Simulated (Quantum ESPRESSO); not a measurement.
Entries from a set of simulations; values are calculated unless marked as measured.

**BeSe: valence-band photoemission**

Symmetry: F-43m, No. 216, cubic system. Conventional cell: a = 5.070 Å, b = 5.070 Å, c = 5.070 Å, α = 90.00°, β = 90.00°, γ = 90.00°. Se has 4 Be at 2.20 Å nearest. Nearest to Be lie 4 Se at 2.20 Å. Farther neighbours and most contacts between anions are not listed.

| Property | Result |
| --- | --- |
| method | DFT, LDA, plane waves, ultrasoft GBRV pseudopotentials, scalar-relativistic |
| program | Quantum ESPRESSO 7.5 |
| settings of one run | cutoff 544.2 eV, 10×10×10 k-mesh, fd occupations, smearing width 0.02 eV, gbrv-lda-1.5, 13 bands, photon energies (21.2, 60, 600, 1486.7, 9251.7) eV, gaussian fwhm 0.3 eV, lorentzian fwhm at zero 0.2 eV, sample temperature 300 K, light linear, analyser angle 30 deg from the beam (unpolarised) or the polarisation (linear), emission gaussian fwhm 0.2 eV, DOS method Gaussian |
| cost | 8 runs, 33 s in all on 4 MPI ranks of Arm Neoverse V2, shared host (the runs of this entry) |
| notes | The database entry behind the starting cell differs from later determinations by our own check (about 1.3 % short). These are Kohn–Sham levels; self-energy shifts and satellites are missing. Semilocal Kohn–Sham gaps are too small as a rule. |
| least gap on the mesh and the path | 2.37 eV |
| strongest listed peak within 13 eV of the zero, at 1486.7 eV | 12.4 eV binding, mostly Se 4s |
| strongest listed peak within 13 eV of the zero, at 21.2 eV | 5.0 eV binding, mostly Se 4p |

BeSe is an insulator or semiconductor at the base level (gap 2.37 eV), and its valence spectrum changes with photon energy as the shells' cross sections do. At 21.2 eV the valence spectrum has its highest listed peaks within 10.8 eV at 2.2 eV (Se 4p), 2.7 eV (Se 4p) and 5.0 eV (Se 4p).

[Hosts, paths, dates, database ids (printed as entryN), source tags and the programs' standing remarks are cut or masked in the printed files.]

[Maps of the electrostatic potential energy from the unnamed code leave out the sawtooth potential of an applied field or a dipole correction, so their vacuum need not be flat; work functions include it.]

[Peak lists hold at most the 14 tallest peaks of each spectrum; further lines can be left out.]
